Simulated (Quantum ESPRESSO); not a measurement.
# Monolayer InSe, strain +4 %: surface electronic structure, part 2 of 3

Wanted: the bands by layer, the work function or ionisation potential, and valence spectra of monolayer InSe, strain +4 %. Spin–orbit coupling is left out of the bands unless a step names it.

Quantum ESPRESSO 7.5; DFT, PBEsol, plane waves, ultrasoft GBRV pseudopotentials, scalar-relativistic.

So far, gap on the k-mesh (eV): step 2 (relaxing the atoms) 0.910.

**3. Self-consistent run**

The self-consistent run comes first.

Contents of scf.in:

```
&control
  calculation = 'scf'
  prefix = 'pes'
  outdir = './tmp'
  pseudo_dir = './pp'
  tprnfor = .true.
/
&system
  ibrav = 0
  nat = 4
  ntyp = 2
  ecutwfc = 40.0
  ecutrho = 200.0
  occupations = 'smearing'
  nbnd = 28
  smearing = 'fd'
  degauss = 0.00147
/
&electrons
  conv_thr = 2.4e-08
  mixing_beta = 0.3
  electron_maxstep = 120
  mixing_mode = 'local-TF'
/
ATOMIC_SPECIES
Se 78.9710 se_pbesol_v1.uspp.F.UPF
In 114.8180 in_pbesol_v1.4.uspp.F.UPF
CELL_PARAMETERS angstrom
 4.160000150 0.000000000 0.000000000
 -2.080000080 3.602664130 0.000000000
 0.000000000 0.000000000 20.357713690
ATOMIC_POSITIONS crystal
Se 0.333333330 0.666666670 0.625791280
In 0.666666670 0.333333330 0.567938080
In 0.666666670 0.333333330 0.432119260
Se 0.333333330 0.666666670 0.374317210
K_POINTS automatic
6 6 1 0 0 0
```

Command:

```bash
$ OMP_NUM_THREADS=1 mpirun -n 4 pw.x -nk 4 -in scf.in > scf.out
```

Log:

```text
[banner, memory and clock lines left out]
Program PWSCF v.7.5 starts

          URL

     Message from routine setup:
     using ibrav=0 with symmetry is DISCOURAGED, use correct ibrav instead

     G-vector sticks info

     bravais-lattice index     =            0
     lattice parameter (alat)  =       7.8613  a.u.
     unit-cell volume          =    2058.9354 (a.u.)^3
     number of atoms/cell      =            4
     number of atomic types    =            2
     number of electrons       =        38.00
     number of Kohn-Sham states=           28
     kinetic-energy cutoff     =      40.0000  Ry
     charge density cutoff     =     200.0000  Ry
     scf convergence threshold =      2.4E-08
     mixing beta               =       0.3000
     number of iterations used =            8  local-TF  mixing
     Exchange-correlation= SLA  PW   PSX  PSC
                           (   1   4  10   8   0   0   0)

     celldm(1)=   7.861261  celldm(2)=   0.000000  celldm(3)=   0.000000
     celldm(4)=   0.000000  celldm(5)=   0.000000  celldm(6)=   0.000000

     crystal axes: (cart. coord. in units of alat)
               a(1) = (   1.000000   0.000000   0.000000 )
               a(2) = (  -0.500000   0.866025   0.000000 )
               a(3) = (   0.000000   0.000000   4.893681 )

     reciprocal axes: (cart. coord. in units 2 pi/alat)
               b(1) = (  1.000000  0.577351 -0.000000 )
               b(2) = (  0.000000  1.154701  0.000000 )
               b(3) = (  0.000000 -0.000000  0.204345 )

     PseudoPot. # 1 for Se read from file:
     ./pp/se_pbesol_v1.uspp.F.UPF
     Pseudo is Ultrasoft + core correction, Zval =  6.0
     Generated by new atomic code, or converted to UPF format
     Using radial grid of  877 points,  6 beta functions with:
                l(1) =   0
                l(2) =   0
                l(3) =   1
                l(4) =   1
                l(5) =   2
                l(6) =   2
     Q(r) pseudized with  8 coefficients,  rinner =    1.300   1.300   1.300
                                                       1.300   1.300

     PseudoPot. # 2 for In read from file:
     ./pp/in_pbesol_v1.4.uspp.F.UPF
     Pseudo is Ultrasoft + core correction, Zval = 13.0
     Generated by new atomic code, or converted to UPF format
     Using radial grid of  889 points,  6 beta functions with:
                l(1) =   0
                l(2) =   0
                l(3) =   1
                l(4) =   1
                l(5) =   2
                l(6) =   2
     Q(r) pseudized with  6 coefficients,  rinner =    1.400   1.400   1.400
                                                       1.400   1.400

     atomic species   valence    mass     pseudopotential
     Se                6.00    78.97100     Se( 1.00)
     In               13.00   114.81800     In( 1.00)

      6 Sym. Ops. (no inversion) found

   Cartesian axes

     site n.     atom                  positions (alat units)
         1        Se     tau(   1) = (  -0.0000000   0.5773500   3.0624229  )
         2        In     tau(   2) = (   0.5000000   0.2886750   2.7793078  )
         3        In     tau(   3) = (   0.5000000   0.2886750   2.1146538  )
         4        Se     tau(   4) = (  -0.0000000   0.5773500   1.8317890  )

     number of k points=     7  Fermi-Dirac smearing, width (Ry)=  0.0015
                       cart. coord. in units 2pi/alat
        k(    1) = (   0.0000000   0.0000000   0.0000000), wk =   0.0555556
        k(    2) = (   0.0000000   0.1924502   0.0000000), wk =   0.3333333
        k(    3) = (   0.0000000   0.3849004   0.0000000), wk =   0.3333333
        k(    4) = (   0.0000000  -0.5773505   0.0000000), wk =   0.1666667
        k(    5) = (   0.1666667   0.2886753   0.0000000), wk =   0.3333333
        k(    6) = (   0.1666667   0.4811254   0.0000000), wk =   0.6666667
        k(    7) = (   0.3333333   0.5773505   0.0000000), wk =   0.1111111

     Dense  grid:    98423 G-vectors     FFT dimensions: (  36,  36, 180)

     Smooth grid:    70319 G-vectors     FFT dimensions: (  32,  32, 160)

     Initial potential from superposition of free atoms

     starting charge      34.9999, renormalised to      38.0000

     negative rho (up, down):  3.685E-04 0.000E+00
     Starting wfcs are   26 randomized atomic wfcs +    2 random wfcs

     per-process dynamical memory:    74.5 Mb

     Self-consistent Calculation

     iteration #  1     ecut=    40.00 Ry     beta= 0.30
     Davidson diagonalization with overlap
     ethr =  1.00E-02,  avg # of iterations =  7.6

     negative rho (up, down):  8.898E-05 0.000E+00

     total energy              =    -353.73478042 Ry
     estimated scf accuracy    <       4.00694688 Ry

     iteration #  2     ecut=    40.00 Ry     beta= 0.30
     Davidson diagonalization with overlap
     ethr =  1.00E-02,  avg # of iterations =  1.0

     negative rho (up, down):  1.663E-04 0.000E+00

     total energy              =    -352.75904062 Ry
     estimated scf accuracy    <       1.96471853 Ry

     iteration #  3     ecut=    40.00 Ry     beta= 0.30
     Davidson diagonalization with overlap
     ethr =  5.17E-03,  avg # of iterations =  2.0

     negative rho (up, down):  9.989E-05 0.000E+00

     total energy              =    -353.09906906 Ry
     estimated scf accuracy    <       0.07084346 Ry

     iteration #  4     ecut=    40.00 Ry     beta= 0.30
     Davidson diagonalization with overlap
     ethr =  1.86E-04,  avg # of iterations =  8.7

     negative rho (up, down):  3.983E-05 0.000E+00

     total energy              =    -353.10292730 Ry
     estimated scf accuracy    <       0.02110777 Ry

     iteration #  5     ecut=    40.00 Ry     beta= 0.30
     Davidson diagonalization with overlap
     ethr =  5.55E-05,  avg # of iterations =  2.9

     negative rho (up, down):  2.131E-05 0.000E+00

     total energy              =    -353.10704507 Ry
     estimated scf accuracy    <       0.00132150 Ry

     iteration #  6     ecut=    40.00 Ry     beta= 0.30
     Davidson diagonalization with overlap
     ethr =  3.48E-06,  avg # of iterations =  6.4

     negative rho (up, down):  3.486E-05 0.000E+00

     total energy              =    -353.10676154 Ry
     estimated scf accuracy    <       0.00074206 Ry

     iteration #  7     ecut=    40.00 Ry     beta= 0.30
     Davidson diagonalization with overlap
     ethr =  1.95E-06,  avg # of iterations =  4.3

     negative rho (up, down):  5.080E-05 0.000E+00

     total energy              =    -353.10692743 Ry
     estimated scf accuracy    <       0.00002087 Ry

     iteration #  8     ecut=    40.00 Ry     beta= 0.30
     Davidson diagonalization with overlap
     ethr =  5.49E-08,  avg # of iterations =  5.0

     negative rho (up, down):  1.068E-04 0.000E+00

     total energy              =    -353.10694984 Ry
     estimated scf accuracy    <       0.00000646 Ry

     iteration #  9     ecut=    40.00 Ry     beta= 0.30
     Davidson diagonalization with overlap
     ethr =  1.70E-08,  avg # of iterations =  4.6

     negative rho (up, down):  1.643E-04 0.000E+00

     total energy              =    -353.10695333 Ry
     estimated scf accuracy    <       0.00000356 Ry

     iteration # 10     ecut=    40.00 Ry     beta= 0.30
     Davidson diagonalization with overlap
     ethr =  9.37E-09,  avg # of iterations =  2.1

     negative rho (up, down):  2.519E-04 0.000E+00

     total energy              =    -353.10695470 Ry
     estimated scf accuracy    <       0.00000174 Ry

     iteration # 11     ecut=    40.00 Ry     beta= 0.30
     Davidson diagonalization with overlap
     ethr =  4.58E-09,  avg # of iterations =  3.0

     negative rho (up, down):  3.231E-04 0.000E+00

     total energy              =    -353.10695516 Ry
     estimated scf accuracy    <       0.00000023 Ry

     iteration # 12     ecut=    40.00 Ry     beta= 0.30
     Davidson diagonalization with overlap
     ethr =  6.13E-10,  avg # of iterations =  2.9

     negative rho (up, down):  3.632E-04 0.000E+00

     total energy              =    -353.10695521 Ry
     estimated scf accuracy    <       0.00000014 Ry

     iteration # 13     ecut=    40.00 Ry     beta= 0.30
     Davidson diagonalization with overlap
     ethr =  3.68E-10,  avg # of iterations =  1.7

     negative rho (up, down):  3.711E-04 0.000E+00

     total energy              =    -353.10695524 Ry
     estimated scf accuracy    <       0.00000003 Ry

     iteration # 14     ecut=    40.00 Ry     beta= 0.30
     Davidson diagonalization with overlap
     ethr =  9.07E-11,  avg # of iterations =  2.0

     negative rho (up, down):  3.506E-04 0.000E+00

     End of self-consistent calculation

          k = 0.0000 0.0000 0.0000 (  8699 PWs)   bands (ev):

   -15.6401 -15.4212 -15.4212 -15.3235 -15.3235 -15.3209 -15.3209 -15.1407
   -15.1407 -15.1317 -14.0579 -13.8894  -6.7458  -4.3011  -2.3749  -2.3749
    -2.2785  -2.2785  -1.4850  -0.4706   0.7666   2.9756   2.9756   3.9152
     4.1267   4.2734   4.2734   4.9063

          k = 0.0000 0.1925 0.0000 (  8764 PWs)   bands (ev):

   -15.6385 -15.4869 -15.4201 -15.4107 -15.3317 -15.3109 -15.3065 -15.1737
   -15.1426 -15.0595 -13.8283 -13.6818  -6.6999  -4.6495  -3.4382  -3.0689
    -2.6664  -2.5321  -1.3804   0.5462   1.4424   2.4104   3.2747   3.5204
     4.2071   4.4678   4.8403   5.1155

          k = 0.0000 0.3849 0.0000 (  8802 PWs)   bands (ev):

   -15.6606 -15.5641 -15.5326 -15.4208 -15.3446 -15.2824 -15.2774 -15.1874
   -15.1459 -15.0037 -13.3465 -13.2402  -6.9260  -5.8042  -4.1600  -3.1532
    -3.1217  -2.9649  -1.8269   0.7769   0.8153   3.0354   3.0939   3.5439
     4.9150   5.0756   5.7282   5.7320

          k = 0.0000-0.5774 0.0000 (  8822 PWs)   bands (ev):

   -15.6907 -15.5806 -15.5746 -15.4219 -15.3507 -15.2668 -15.2627 -15.1927
   -15.1473 -14.9839 -13.0763 -12.9943  -7.2589  -6.3961  -3.9893  -3.3641
    -3.1549  -2.9709  -2.3867   0.6091   0.6121   2.7430   2.9691   3.5604
     5.5923   5.9463   6.1036   6.4656

          k = 0.1667 0.2887 0.0000 (  8814 PWs)   bands (ev):

   -15.6476 -15.5520 -15.5038 -15.4235 -15.3372 -15.2947 -15.2882 -15.1817
   -15.1470 -15.0156 -13.4728 -13.3561  -6.7875  -5.4276  -3.9573  -3.4030
    -3.1709  -3.1006  -1.5875   1.2512   1.6714   2.3533   3.3843   3.5166
     4.1727   4.8391   5.1892   5.4744

          k = 0.1667 0.4811 0.0000 (  8798 PWs)   bands (ev):

   -15.6814 -15.5761 -15.5748 -15.4296 -15.3406 -15.2789 -15.2708 -15.1838
   -15.1529 -14.9860 -13.0795 -12.9970  -7.1277  -6.2057  -4.2143  -3.7894
    -3.6307  -2.8709  -2.2243   1.2364   1.2867   2.7021   3.3696   3.4785
     4.9326   5.8323   5.8509   6.2379

          k = 0.3333 0.5774 0.0000 (  8886 PWs)   bands (ev):

   -15.6887 -15.5914 -15.5796 -15.4381 -15.3313 -15.2864 -15.2711 -15.1692
   -15.1678 -14.9800 -12.9380 -12.8690  -7.1618  -6.2724  -4.7348  -4.3901
    -3.2682  -2.7474  -2.5941   1.1926   1.6060   2.6092   3.8167   4.2990
     5.3942   5.7974   6.2457   6.3963

     the Fermi energy is    -0.9119 ev

!    total energy              =    -353.10695528 Ry
     estimated scf accuracy    <          8.0E-09 Ry
     smearing contrib. (-TS)   =      -0.00000000 Ry
     internal energy E=F+TS    =    -353.10695528 Ry

     The total energy is F=E-TS. E is the sum of the following terms:
     one-electron contribution =   -1107.32262943 Ry
     hartree contribution      =     568.25585969 Ry
     xc contribution           =    -133.50402057 Ry
     ewald contribution        =     319.46383503 Ry

     convergence has been achieved in  14 iterations

     negative rho (up, down):  3.506E-04 0.000E+00

     Forces acting on atoms (cartesian axes, Ry/au):

     atom    1 type  1   force =     0.00000000    0.00000000    0.00276685
     atom    2 type  2   force =     0.00000000    0.00000000    0.00065497
     atom    3 type  2   force =     0.00000000    0.00000000   -0.00043371
     atom    4 type  1   force =     0.00000000    0.00000000   -0.00298811

     Total force =     0.004147     Total SCF correction =     0.000160

     XML data file, charge density, pseudopotentials, collected wavefunctions

                                        0.00s GPU  (     129 calls)
```

Run time: 21 s. Hardware: 4 MPI ranks of Arm Neoverse V2, shared host.

This step gave:

```
free energy       : -4804.2649 eV
Fermi energy      : -0.9119 eV
gap on the k-mesh : 0.9097 eV
```

**4. Planar potential and vacuum level**

pp.x writes the bare plus Hartree potential and average.x takes its planar mean, whose flat part in the vacuum is the vacuum level.

Contents of pp.in:

```
&inputpp
  prefix = 'pes'
  outdir = './tmp'
  filplot = 'v.dat'
  plot_num = 11
/
```

Contents of average.in:

```
1
v.dat
1.0
400
3
3.779
```

Command:

```bash
$ OMP_NUM_THREADS=1 pp.x -in pp.in > pp.out
$ OMP_NUM_THREADS=1 average.x < average.in > average.out
```

Log:

```text
[banner, memory and clock lines left out]
Program POST-PROC v.7.5 starts

          URL

     ./tmp/pes.save/

     IMPORTANT: XC functional enforced from input :
     Exchange-correlation= PBESOL
                           (   1   4  10   8   0   0   0)
     Any further DFT definition will be discarded
     Please, verify this is what you really want

     G-vector sticks info

     negative rho (up, down):  3.506E-04 0.000E+00

     Calling punch_plot, plot_num =  11
     Writing data to file  v.dat
     Message from routine chdens:
     namelist plot not found or invalid, exiting
```

It took 2.1 s on 1 MPI rank.

This step gave:

| Property | Result |
| --- | --- |
| ionisation potential, upper face | 5.782 eV |
| upper vacuum level less the lowest empty level (Kohn–Sham affinity) | 4.873 eV |
| ionisation potential, lower face | 5.782 eV |

From the valence-band maximum. The planar mean, electrostatic potential by z:

| z (Å) | planar mean, electrostatic potential (eV) |
| --- | --- |
| 0.0 | 5.78 |
| 0.5 | 5.78 |
| 1.0 | 5.78 |
| 1.5 | 5.78 |
| 2.0 | 5.78 |
| 2.5 | 5.78 |
| 3.0 | 5.78 |
| 3.5 | 5.78 |
| 4.0 | 5.78 |
| 4.5 | 5.78 |
| 5.0 | 5.76 |
| 5.5 | 5.71 |
| 6.0 | 5.47 |
| 6.5 | 4.43 |
| 7.0 | -0.0344 |
| 7.5 | -8.61 |
| 8.0 | -8.95 |
| 8.5 | -8.38 |
| 9.0 | -7.55 |
| 9.5 | -1.43 |
| 10.0 | 2.89 |
| 10.5 | 2.29 |
| 11.0 | -3.37 |
| 11.5 | -8.41 |
| 12.0 | -8.01 |
| 12.5 | -9.53 |
| 13.0 | -6.69 |
| 13.5 | 1.94 |
| 14.0 | 4.89 |
| 14.5 | 5.58 |
| 15.0 | 5.74 |
| 15.5 | 5.77 |
| 16.0 | 5.78 |
| 16.5 | 5.78 |
| 17.0 | 5.78 |
| 17.5 | 5.78 |
| 18.0 | 5.78 |
| 18.5 | 5.78 |
| 19.0 | 5.78 |
| 19.5 | 5.78 |
| 20.0 | 5.78 |

(Part 2 of 3 ends here.)

[Logs are printed without paths, hosts, clocks, repeated set-up lines and the standing remarks that a program may print on its own settings, such as how far it seeks lower states.]

[Hosts, paths, dates, database ids (printed as entryN), source tags and the programs' standing remarks are cut or masked in the printed files.]

[Maps of the electrostatic potential energy from the unnamed code leave out the sawtooth potential of an applied field or a dipole correction, so their vacuum need not be flat; work functions include it.]
